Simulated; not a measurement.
## The hydrogen on a lattice site H_C in SiC (F-43m) at charge +2

Wanted: the geometry of H_C at charge +2 in SiC (F-43m), and the states that it brings. We take a cell of 54 host atoms with 1 C taken out and 1 H put in.

Program: an electronic-structure code. Level of theory: plane-wave PAW DFT, r2SCAN; relaxation and single points of a defect supercell at fixed charge in a uniform background. Results are calculated unless marked as measured.

**1. The structure**

The cell holds 54 atoms: 27 Si, 26 C and 1 H. Cell: a = 9.242 Å, b = 9.242 Å, c = 9.242 Å, α = 60.0°, β = 60.0°, γ = 60.0°. It derives from SiC (space group F-43m). Nearest the centre at fractional (0.417, 0.417, 0.417): H28 at 0.00 Å, Si29 at 1.89 Å, Si33 at 1.89 Å, Si45 at 1.89 Å, Si27 at 1.89 Å, C46 at 3.08 Å, C34 at 3.08 Å, C16 at 3.08 Å. The cell carries charge +2.

Screening for the image-charge correction: ε∞ = 7.06, ε0 = 10.43, computed on the host (DFPT, PBEsol, on the r2SCAN cell), and a cell off the functional's own equilibrium shifts the ionic part.

The cell's shortest repeat is 9.2 Å.

Spin is on, and the cell's moment is fixed at 1 μB.

**2. Relaxing the atoms, r2SCAN**

Each atom starts 0.05 Å or so off its site in a random direction: a symmetric start keeps its symmetry, and would miss off-centre moves and Jahn–Teller distortions. Forces are taken on a 2×2×2 shifted mesh. The cell holds 2 electrons fewer than the neutral one, with a uniform background that keeps it neutral on the whole. The electron count is odd, so at least one spin is unpaired; this run locks the moment at 1 μB.

qp2_M1.relax/input.yaml reads:

```yaml
crystal:
  lattice:
    - [0.0, 6.53488873, 6.53488873]
    - [6.53488873, 0.0, 6.53488873]
    - [6.53488873, 6.53488873, 0.0]
  atoms:
    - { symbol: Si, position: [0.0, 0.0, 0.0] }
    - { symbol: C, position: [0.08333333, 0.08333333, 0.08333333] }
    - { symbol: Si, position: [0.0, 0.0, 0.33333333] }
    - { symbol: C, position: [0.08333333, 0.08333333, 0.41666667] }
    - { symbol: Si, position: [0.0, 0.0, 0.66666667] }
    - { symbol: C, position: [0.08333333, 0.08333333, 0.75] }
    - { symbol: Si, position: [0.0, 0.33333333, 0.0] }
    - { symbol: C, position: [0.08333333, 0.41666667, 0.08333333] }
    - { symbol: Si, position: [0.0, 0.33333333, 0.33333333] }
    - { symbol: C, position: [0.08333333, 0.41666667, 0.41666667] }
    - { symbol: Si, position: [0.0, 0.33333333, 0.66666667] }
    - { symbol: C, position: [0.08333333, 0.41666667, 0.75] }
    - { symbol: Si, position: [0.0, 0.66666667, 0.0] }
    - { symbol: C, position: [0.08333333, 0.75, 0.08333333] }
    - { symbol: Si, position: [0.0, 0.66666667, 0.33333333] }
    - { symbol: C, position: [0.08333333, 0.75, 0.41666667] }
    - { symbol: Si, position: [0.0, 0.66666667, 0.66666667] }
    - { symbol: C, position: [0.08333333, 0.75, 0.75] }
    - { symbol: Si, position: [0.33333333, 0.0, 0.0] }
    - { symbol: C, position: [0.41666667, 0.08333333, 0.08333333] }
    - { symbol: Si, position: [0.33333333, 0.0, 0.33333333] }
    - { symbol: C, position: [0.41666667, 0.08333333, 0.41666667] }
    - { symbol: Si, position: [0.33333333, 0.0, 0.66666667] }
    - { symbol: C, position: [0.41666667, 0.08333333, 0.75] }
    - { symbol: Si, position: [0.33333333, 0.33333333, 0.0] }
    - { symbol: C, position: [0.41666667, 0.41666667, 0.08333333] }
    - { symbol: Si, position: [0.33333333, 0.33333333, 0.33333333] }
    - { symbol: H, position: [0.41666667, 0.41666667, 0.41666667] }
    - { symbol: Si, position: [0.33333333, 0.33333333, 0.66666667] }
    - { symbol: C, position: [0.41666667, 0.41666667, 0.75] }
    - { symbol: Si, position: [0.33333333, 0.66666667, 0.0] }
    - { symbol: C, position: [0.41666667, 0.75, 0.08333333] }
    - { symbol: Si, position: [0.33333333, 0.66666667, 0.33333333] }
    - { symbol: C, position: [0.41666667, 0.75, 0.41666667] }
    - { symbol: Si, position: [0.33333333, 0.66666667, 0.66666667] }
    - { symbol: C, position: [0.41666667, 0.75, 0.75] }
    - { symbol: Si, position: [0.66666667, 0.0, 0.0] }
    - { symbol: C, position: [0.75, 0.08333333, 0.08333333] }
    - { symbol: Si, position: [0.66666667, 0.0, 0.33333333] }
    - { symbol: C, position: [0.75, 0.08333333, 0.41666667] }
    - { symbol: Si, position: [0.66666667, 0.0, 0.66666667] }
    - { symbol: C, position: [0.75, 0.08333333, 0.75] }
    - { symbol: Si, position: [0.66666667, 0.33333333, 0.0] }
    - { symbol: C, position: [0.75, 0.41666667, 0.08333333] }
    - { symbol: Si, position: [0.66666667, 0.33333333, 0.33333333] }
    - { symbol: C, position: [0.75, 0.41666667, 0.41666667] }
    - { symbol: Si, position: [0.66666667, 0.33333333, 0.66666667] }
    - { symbol: C, position: [0.75, 0.41666667, 0.75] }
    - { symbol: Si, position: [0.66666667, 0.66666667, 0.0] }
    - { symbol: C, position: [0.75, 0.75, 0.08333333] }
    - { symbol: Si, position: [0.66666667, 0.66666667, 0.33333333] }
    - { symbol: C, position: [0.75, 0.75, 0.41666667] }
    - { symbol: Si, position: [0.66666667, 0.66666667, 0.66666667] }
    - { symbol: C, position: [0.75, 0.75, 0.75] }
  host:
    repeats: [3, 3, 3]
    atoms:
      - { symbol: Si, position: [0.0, 0.0, 0.0] }
      - { symbol: C, position: [0.25, 0.25, 0.25] }
total_charge: 2
basis:
  ecutwfc: 500
  xc_grid: 2
hamiltonian:
  xc: r2scan
  pseudopotentials: { kind: paw, paw: { folder: soft_1 } }
kpoints:
  mp_grid: { grid: [2, 2, 2], shift: [0.5, 0.5, 0.5] }
magnetization:
  spin_polarized: true
  initial_magnetization: 1
  spin_locking: { lock_magnetization: hard }
scf:
  occupations: { method: fixed }
  max_iter: 100
output:
  forces: true
  charged_corrections:
    epsilon: 7.06
    static_epsilon: 10.43
    defect_position: [0.416667, 0.416667, 0.416667]
relax:
  f_tol: 0.02
  max_steps: 80
  random_displacement: { amplitude: 0.05, seed: 8312 }
checkpoint:
  write: "../qp2_M1.relax.run"
  compress: false
  write_wavefunctions: true
  write_every: 100000
```

Command:

```sh
> dft run input.yaml --threads 4 --pin off --max-ram 7536MiB --backend cpu --events-out ev --progress --plain --runs-dir out
```

Numbers of over 12 decimals in the logs are rounded to 6 here.

The program printed:

```text
[... repeated set-up lines and file paths are left out, and long positions are rounded to six places ...]
Warning: This run holds its total moment fixed (magnetization.spin_locking.lock_magnetization: hard) and mixes its density by anderson or broyden (scf.mixing.algorithm, typed or taken by auto). [...]
Engine: dft, x86_64-unknown-linux-gnu
Pseudopotentials: kind: paw
Pseudopotential: Si, paw, valence charge 4, recommended cutoff 500 eV (meta_gga), soft_1/Si.paw
Pseudopotential: C, paw, valence charge 4, recommended cutoff 500 eV (meta_gga), soft_1/C.paw
Pseudopotential: H, paw, valence charge 1, recommended cutoff 500 eV (meta_gga), soft_1/H.paw
Functional definition: r2SCAN
  parameter k0 = 0.174
  parameter k1 = 0.065
  parameter a1 = 4.9479
  exchange = r2scan_x(k0 = k0, k1 = k1, a1 = a1)
  correlation = r2scan_c
Crystal: 54 atoms, lattice volume = 558.142 Å³
Basis set: ecut = 500 eV, 14163 PW (Γ), exchange–correlation on 144×144×144 points (8 copies of the dense FFT grid, shifted against one another)
Bands: 160, of which v1, the nominal top of the filled ones, is band 106 counted from 1 (105 counted from 0)
Symmetry: 1 space group operations
k-points: 4 of 8 (time reversal used)
Non-local potential: Si, projectors of the file, l = 0: 2, l = 1: 2, l = 2: 1
Non-local potential: C, projectors of the file, l = 0: 2, l = 1: 2, l = 2: 1
Non-local potential: H, projectors of the file, l = 0: 2, l = 1: 1
PAW form: soft (Blöchl's): semilocal exchange-correlation on the pseudo side does not see the compensation charge
PAW frozen core: Si, regenerated for the run's functional (the file was generated under x = pbe(κ = 0.804, μ = 0.219515), c = pbe(β = 0.066725))
PAW frozen core: C, regenerated for the run's functional (the file was generated under x = pbe(κ = 0.804, μ = 0.219515), c = pbe(β = 0.066725))
PAW one-centre angular grid: Si, 302 points (default); XC on 160 Gauss nodes
PAW one-centre angular grid: C, 302 points (default); XC on 219 of its mesh's 2255 points in the sphere
PAW one-centre angular grid: H, 302 points (default); XC on 160 Gauss nodes
Initial density: superposition of atomic densities (chi_scale 0.1, normalization cell)
Starting moments: Σ|m| = 1 μB on 54 of 54 sites
Initial wavefunctions: pseudopotential atomic-orbital guess
Functional: x = r2scan, c = r2scan; τ floored in thin density (d = 2e-4 eV/Å³)
SCF iter   1: F=—  HF=-23885.349629 eV  |F-HF|=—  |Δ(HF+E_count)|=         —  Δρ=7.48e-2 (↑7.35e-2 ↓7.48e-2)  dr2=1.63e2  dr2_τ=3.77e0  dr2_m=2.83e-2  M=1.000 μB ∫|m|=1.001 μB  β_m=1.20  ethr=3.10e-3  ⟨swp⟩=4.6  Hψ=4468  notcnv=0  defer=414
preconditioner: auto → Resta (q_TF=auto, 2.320 Å⁻¹)  ε∞=3.8  [insulator: Δε(μ)=0.059 eV  Ē_g=13.586 eV  n_scr=112 (ndim 8)  ℏωp=22.8 eV  f_vac=0.000  ε∞_Penn≈3.8]
spin=Collinear: Resta preconditioning applied to the charge; magnetization (m = ρ↑ − ρ↓) channel mixes plain (no charge-response kernel on spin).
SCF iter   2: F=—  HF=-23853.079375 eV  |F-HF|=—  |Δ(HF+E_count)|=    3.23e1  Δρ=4.25e-2 (↑4.24e-2 ↓4.25e-2)  dr2=5.16e1  dr2_τ=2.16e-1  dr2_m=1.35e-3  M=1.000 μB ∫|m|=1.055 μB  β_m=1.20  ethr=3.10e-3  ⟨swp⟩=3.0  Hψ=2244  notcnv=0  defer=416  κ⁻¹=1.0e0(r=1)
SCF iter   3: F=—  HF=-23843.130270 eV  |F-HF|=—  |Δ(HF+E_count)|=    9.95e0  Δρ=1.58e-2 (↑1.58e-2 ↓1.58e-2)  dr2=3.87e0  dr2_τ=1.81e-2  dr2_m=3.02e-4  M=1.000 μB ∫|m|=1.143 μB  β_m=1.20  ethr=3.10e-3  ⟨swp⟩=3.1  Hψ=2244  notcnv=0  defer=416  κ⁻¹=5.6e-2(r=2)
SCF iter   4: F=—  HF=-23843.494224 eV  |F-HF|=—  |Δ(HF+E_count)|=   3.64e-1  Δρ=1.08e-2 (↑1.08e-2 ↓1.08e-2)  dr2=1.56e0  dr2_τ=7.70e-3  dr2_m=6.64e-5  M=1.000 μB ∫|m|=1.178 μB  β_m=1.20  ethr=1.83e-3  ⟨swp⟩=2.6  Hψ=1434  notcnv=0  defer=413  κ⁻¹=3.4e-3(r=3)
SCF iter   5: F=—  HF=-23843.743055 eV  |F-HF|=—  |Δ(HF+E_count)|=   2.49e-1  Δρ=1.27e-3 (↑1.27e-3 ↓1.24e-3)  dr2=4.46e-2  dr2_τ=3.14e-4  dr2_m=2.25e-4  M=1.000 μB ∫|m|=1.195 μB  β_m=1.20  ethr=7.39e-4  ⟨swp⟩=3.0  Hψ=1654  notcnv=0  defer=419  κ⁻¹=8.9e-5(r=4)
SCF iter   6: F=—  HF=-23843.742867 eV  |F-HF|=—  |Δ(HF+E_count)|=   1.88e-4  Δρ=9.02e-4 (↑8.84e-4 ↓9.02e-4)  dr2=1.59e-2  dr2_τ=8.66e-5  dr2_m=1.19e-5  M=1.000 μB ∫|m|=1.175 μB  β_m=1.20  ethr=2.11e-5  ⟨swp⟩=2.5  Hψ=1551  notcnv=0  defer=420  κ⁻¹=8.8e-5(r=5)
SCF iter   7: F=—  HF=-23843.745271 eV  |F-HF|=—  |Δ(HF+E_count)|=   2.40e-3  Δρ=3.75e-4 (↑3.75e-4 ↓3.58e-4)  dr2=1.83e-3  dr2_τ=1.22e-5  dr2_m=1.68e-5  M=1.000 μB ∫|m|=1.165 μB  β_m=1.20  ethr=7.52e-6  ⟨swp⟩=3.0  Hψ=1559  notcnv=0  defer=420  κ⁻¹=4.4e-6(r=6)
SCF iter   8: F=—  HF=-23843.745670 eV  |F-HF|=—  |Δ(HF+E_count)|=   3.99e-4  Δρ=1.71e-4 (↑1.71e-4 ↓1.68e-4)  dr2=4.70e-4  dr2_τ=2.25e-6  dr2_m=4.01e-6  M=1.000 μB ∫|m|=1.171 μB  β_m=1.20  ethr=8.69e-7  ⟨swp⟩=2.0  Hψ=1932  notcnv=0  defer=420  κ⁻¹=1.8e-6(r=7)
SCF iter   9: F=—  HF=-23843.745857 eV  |F-HF|=—  |Δ(HF+E_count)|=   1.87e-4  Δρ=5.09e-5 (↑4.74e-5 ↓5.09e-5)  dr2=4.80e-5  dr2_τ=1.98e-7  dr2_m=1.47e-6  M=1.000 μB ∫|m|=1.171 μB  β_m=1.20  ethr=2.23e-7  ⟨swp⟩=2.5  Hψ=1749  notcnv=0  defer=420  κ⁻¹=3.5e-7(r=8)
SCF iter  10: F=—  HF=-23843.745874 eV  |F-HF|=—  |Δ(HF+E_count)|=   1.68e-5  Δρ=2.03e-5 (↑1.87e-5 ↓2.03e-5)  dr2=6.62e-6  dr2_τ=3.55e-8  dr2_m=1.99e-7  M=1.000 μB ∫|m|=1.169 μB  β_m=1.20  ethr=4.74e-9  ⟨swp⟩=4.9  Hψ=3786  notcnv=0  κ⁻¹=1.9e-7(r=8)
SCF iter  11: F=—  HF=-23843.745875 eV  |F-HF|=—  |Δ(HF+E_count)|=   1.03e-6  Δρ=1.11e-5 (↑1.09e-5 ↓1.11e-5)  dr2=2.00e-6  dr2_τ=1.05e-8  dr2_m=5.32e-8  M=1.000 μB ∫|m|=1.169 μB  β_m=1.20  ethr=3.14e-9  ⟨swp⟩=4.0  Hψ=3343  notcnv=0  κ⁻¹=4.6e-7(r=8)
SCF iter  12: F=-23843.745875 eV  HF=-23843.745875 eV  |F-HF|=7.75e-8  |Δ(HF+E_count)|=   3.45e-7  Δρ=5.57e-6 (↑5.57e-6 ↓5.36e-6)  dr2=5.41e-7  dr2_τ=3.26e-9  dr2_m=5.48e-9  M=1.000 μB ∫|m|=1.169 μB  ethr=9.47e-10  ⟨swp⟩=3.8  Hψ=2995  notcnv=0
SCF 1 converged in 12 iterations: F = -23843.745875 eV  dr2 = 5.41e-7
  greatest PAW one-centre occupation: 0.671 electrons in one spin orbital (limit 2), on the C atom at site 31 (counted from 0), in its partial waves of l = 0
relax step   1: F+E_penalty+E_count = -23843.74587516 eV  Δ(F+E_penalty+E_count) = +0.000e0 eV  max|allowed force component| = 2.574e0 eV/Å  Δτ_max = 0.0000 Å  (12 SCF iters, dr2 threshold 1.00e-5 eV, accepted)
[... the SCF cycles and remarks between the steps are left out from here to the last step ...]
relax step   2: F+E_penalty+E_count = -23845.90360075 eV  Δ(F+E_penalty+E_count) = -2.158e0 eV  max|allowed force component| = 1.287e0 eV/Å  Δτ_max = 0.1870 Å  (8 SCF iters, dr2 threshold 1.00e-4 eV, accepted)
[...]
SCF iter   3: F=—  HF=-23846.580920 eV  |F-HF|=—  |Δ(HF+E_count)|=   2.84e-5  Δρ=7.37e-5 (↑7.37e-5 ↓7.30e-5)  dr2=1.38e-4  dr2_τ=2.06e-7  dr2_m=5.65e-8  M=1.000 μB ∫|m|=1.110 μB  β_m=1.20  ethr=1.44e-7  ⟨swp⟩=2.0  Hψ=1545  notcnv=0  defer=399  κ⁻¹=3.1e-1(r=2)
SCF iter   4: F=—  HF=-23846.580881 eV  |F-HF|=—  |Δ(HF+E_count)|=   3.95e-5  Δρ=2.82e-5 (↑2.82e-5 ↓2.62e-5)  dr2=6.69e-6  dr2_τ=8.14e-8  dr2_m=2.46e-6  M=1.000 μB ∫|m|=1.110 μB  β_m=1.20  ethr=6.53e-8  ⟨swp⟩=2.0  Hψ=1543  notcnv=0  defer=396  κ⁻¹=2.7e-2(r=3)
SCF iter   5: F=—  HF=-23846.580698 eV  |F-HF|=—  |Δ(HF+E_count)|=   1.82e-4  Δρ=2.05e-5 (↑2.05e-5 ↓1.38e-5)  dr2=7.12e-6  dr2_τ=2.07e-8  dr2_m=6.04e-7  M=1.000 μB ∫|m|=1.110 μB  β_m=1.20  ethr=3.17e-9  ⟨swp⟩=3.0  Hψ=1932  notcnv=0  defer=389  κ⁻¹=2.9e-3(r=4)
SCF iter   6: F=—  HF=-23846.580701 eV  |F-HF|=—  |Δ(HF+E_count)|=   2.23e-6  Δρ=6.70e-6 (↑6.70e-6 ↓5.98e-6)  dr2=7.47e-7  dr2_τ=3.19e-9  dr2_m=3.58e-8  M=1.000 μB ∫|m|=1.110 μB  β_m=1.20  ethr=3.17e-9  ⟨swp⟩=2.2  Hψ=1741  notcnv=0  defer=391  κ⁻¹=9.8e-4(r=5)
SCF iter   7: F=—  HF=-23846.580701 eV  |F-HF|=—  |Δ(HF+E_count)|=   1.78e-7  Δρ=3.40e-6 (↑3.02e-6 ↓3.40e-6)  dr2=1.96e-7  dr2_τ=7.99e-10  dr2_m=3.21e-9  M=1.000 μB ∫|m|=1.110 μB  β_m=1.20  ethr=3.54e-10  ⟨swp⟩=2.2  Hψ=1694  notcnv=0  defer=392  κ⁻¹=3.0e-4(r=6)
SCF iter   8: F=—  HF=-23846.580701 eV  |F-HF|=—  |Δ(HF+E_count)|=   5.45e-8  Δρ=1.22e-6 (↑1.22e-6 ↓1.22e-6)  dr2=1.90e-8  dr2_τ=1.72e-10  dr2_m=1.87e-9  M=1.000 μB ∫|m|=1.110 μB  β_m=1.20  ethr=4.74e-11  ⟨swp⟩=4.0  Hψ=3635  notcnv=0  κ⁻¹=4.9e-5(r=7)
SCF iter   9: F=-23846.580701 eV  HF=-23846.580701 eV  |F-HF|=1.84e-9  |Δ(HF+E_count)|=   1.88e-8  Δρ=6.64e-7 (↑6.64e-7 ↓6.16e-7)  dr2=7.92e-9  dr2_τ=5.39e-11  dr2_m=1.94e-10  M=1.000 μB ∫|m|=1.110 μB  ethr=9.01e-12  ⟨swp⟩=4.0  Hψ=3428  notcnv=0
SCF 19 converged in 9 iterations: F = -23846.580701 eV  dr2 = 7.92e-9
relax step  19: F+E_penalty+E_count = -23846.58070096 eV  Δ(F+E_penalty+E_count) = -2.000e-4 eV  max|allowed force component| = 4.360e-3 eV/Å  Δτ_max = 0.0069 Å  (9 SCF iters, accepted)
NSCF: frozen V_eff on 4 k-points
the band table was solved once a step of the walk had ended and its energy, with any forces and stress, was formed, with the checks that follow a solve (7621 applications of the Hamiltonian). They found nothing against the state; [...]
iter 1 solved again at ethr=3.75e-12 eV; its pass at ethr=3.10e-3 eV (dr2=7.92e-9 eV) is discarded
SCF iter   1: F=—  HF=-23846.580701 eV  |F-HF|=—  |Δ(HF+E_count)|=         —  Δρ=6.64e-7 (↑6.64e-7 ↓6.16e-7)  dr2=7.91e-9  dr2_τ=5.39e-11  dr2_m=1.95e-10  M=1.000 μB ∫|m|=1.110 μB  β_m=1.20  ethr=3.75e-12  ⟨swp⟩=1.2  Hψ=3751  notcnv=0
SCF iter   2: F=-23846.580701 eV  HF=-23846.580701 eV  |F-HF|=7.82e-10  |Δ(HF+E_count)|=   2.12e-9  Δρ=4.95e-7 (↑4.95e-7 ↓4.53e-7)  dr2=4.99e-9  dr2_τ=2.07e-11  dr2_m=2.64e-11  M=1.000 μB ∫|m|=1.110 μB  ethr=3.75e-12  ⟨swp⟩=3.0  Hψ=2528  notcnv=0
SCF 20 converged in 2 iterations: F = -23846.580701 eV  dr2 = 4.99e-9
NSCF: frozen V_eff on 4 k-points
the band table was solved once a step of the walk had ended and its energy, with any forces and stress, was formed, with the checks that follow a solve (4793 applications of the Hamiltonian). They found nothing against the state; [...]
SCF converged after 2 iterations
Stability not checked: this state was not tested for a lower state beside it, because the mixer in use, unlike msr1, does not test its closes by its own steps (another_mixer; see scf.mixing.algorithm and scf.lower_state_search)
Magnetization: 1.0000 μB (106.0000 up, 105.0000 down)
Absolute magnetization: 1.1142 μB (∫|ρ↑−ρ↓|, with the PAW one-centre terms)
Spin contamination: 0.0107 ħ² per cell (⟨S²⟩ above its minimum at these occupations)
Per-site moments (μB) at R_I (Å): [(9.571224824405061e-5, 0.776768), (0.000511855, 0.774209), (0.0054288, 0.775531), [... 51 left out ...]
Free energy (F): -23846.580701 eV
Harris-Foulkes:  -23846.580701 eV  (|F-HF|=7.82e-10)
Internal energy: -23846.580701 eV  (E = F + TS)
E sigma→0 (E₀):  -23846.580701 eV
Fermi energy:    10.358191 (↑ 10.358191, ↓ 9.035630) eV
--- Per-component energies (eV) ---
  E_band       = 641.024827
  E_kinetic    = 3501.587141
  E_local      = -2651.250585  (includes V_loc(G=0)·N_el)
  E_nonlocal   = 1160.759170
  E_hartree    = 913.997735
  E_xc         = -2678.330966
  E_vxc        = -3097.362441  (∫ρ·V_xc dr)
  E_paw        = -16635.080115  (= ΣΔE_a)
  E_vpaw       = -244.408793  (= ΣTr[D̂ρ^β])
  E_aug_tail   = 0.000326  (compensation charges beyond the density's cutoff)
  E_vtau       = 143.704560  (kinetic-family band-sum trace: ∫τ·v_τ [+ j·A + Jᵃ·Aᵃ] dr)
  E_ewald      = -7455.555592
  E_core_change = -2.707815  (= ΣΔE_core)
  E_smearing   = -0.000000  (= −TS)
  E_closure    = -0.000000  (closes the sum)
  E_deformation_potential = 35.828980  (in the stress; not in F)
  Σ components = -23846.580701   (vs F -23846.580701, Δ=0.00e0)
--- Forces (eV/Å), atoms counted from 1 ---
  atom   1  Si    -0.00049875     0.00001301     0.00004821
  atom   2  C      0.00009312    -0.00009707    -0.00000293
  [... 9 atoms left out ...]
  atom  12  C      0.00149600    -0.00034759     0.00030914
  [... 3 atoms left out ...]
  atom  16  C      0.00118628     0.00236137    -0.00009064
  [... 10 atoms left out ...]
  atom  27  Si     0.00374895    -0.00215730     0.00248803
  atom  28  H     -0.00292405    -0.00235294     0.00095005
  atom  29  Si     0.00150194     0.00327393    -0.00138441
  atom  30  C      0.00060993     0.00038041    -0.00085202
  [... 2 atoms left out ...]
  atom  33  Si    -0.00118911    -0.00093828    -0.00082020
  atom  34  C     -0.00113250    -0.00051410    -0.00155077
  [... 10 atoms left out ...]
  atom  45  Si    -0.00050810     0.00447116     0.00153154
  atom  46  C     -0.00084400     0.00099358     0.00025160
  [... 8 atoms left out ...]
  max |Σ_I F_I| component: 6.03e-3 eV/Å
--- Charged-cell corrections in eV (Makov–Payne, q = +2.000 e, ε = 10.430) ---
  F (periodic)     = -23846.580701  (uncorrected; the corrections below are reported, never added to it)
  E_corr1          = +0.968625  (monopole, q²α_M/2εL)
  F Makov-Payne    = -23845.612076  (F + E_corr1; no measured alignment; for a localised charge, not one spread in a band: unchecked)
  no potential alignment in this run, which stands beside a crystal: run the host's input off dft write-host-input, and read the two finished runs by dft place-levels (neither reads a slab, a wire or a sheet, whose cell leaves a vacuum)
--- Band table (eV; the first three rows and the last of 8) ---
  k-point 0 ↑: bands = ["-6.7751", "-5.7031", "-5.0824", "-5.0768", [... 152 left out ...] "17.7767", "17.8795", "17.9002", "18.1145"]
  k-point 1 ↑: bands = ["-6.4129", "-6.0510", "-5.6797", "-5.3961", [... 152 left out ...] "17.8376", "17.8744", "17.9275", "18.0367"]
  [... further k-points left out ...]
--- Relaxed structure (19 steps of the walk, 15 accepted, 0 SCFs on fresh bases) ---
  F+E_penalty+E_count = -23846.58070096 eV   max|allowed force component| = 4.360e-3 eV/Å
  atoms:
    - { symbol: Si, position: [-0.002196, 0.001255, -0.000702] }
    - { symbol: C, position: [0.081514, 0.084527, 0.083019] }
    [... 9 atoms left out ...]
    - { symbol: C, position: [0.086050, 0.417527, 0.745934] }
    [... 3 atoms left out ...]
    - { symbol: C, position: [0.077961, 0.751542, 0.417232] }
    [... 10 atoms left out ...]
    - { symbol: Si, position: [0.319516, 0.331699, 0.321002] }
    - { symbol: H, position: [0.465203, 0.367608, 0.467064] }
    - { symbol: Si, position: [0.332034, 0.323484, 0.688138] }
    - { symbol: C, position: [0.417594, 0.418340, 0.750134] }
    [... 2 atoms left out ...]
    - { symbol: Si, position: [0.319792, 0.693988, 0.321284] }
    - { symbol: C, position: [0.415187, 0.747823, 0.416694] }
    [... 10 atoms left out ...]
    - { symbol: Si, position: [0.686640, 0.323503, 0.333487] }
    - { symbol: C, position: [0.748571, 0.418354, 0.419102] }
    [... 8 atoms left out ...]
```

The job ended after 12 min (4 threads of Intel Xeon Platinum 8259CL at 2.50GHz (Skylake/Cascade Lake), shared host; peak memory 3.3 GiB).

[end of part 1 of 2]

[Logs are printed without paths, hosts, clocks, repeated set-up lines and the standing remarks that a program may print on its own settings, such as how far it seeks lower states.]

[Hosts, paths, dates, database ids (printed as entryN), source tags and the programs' standing remarks are cut or masked in the printed files.]

[A defect's name tells the site on which it was built; relaxed atoms can leave that site.]

[For some hosts the program warned that the k-mesh of the response run may be too coarse for force constants and the static dielectric constant; such warnings are not shown here.]
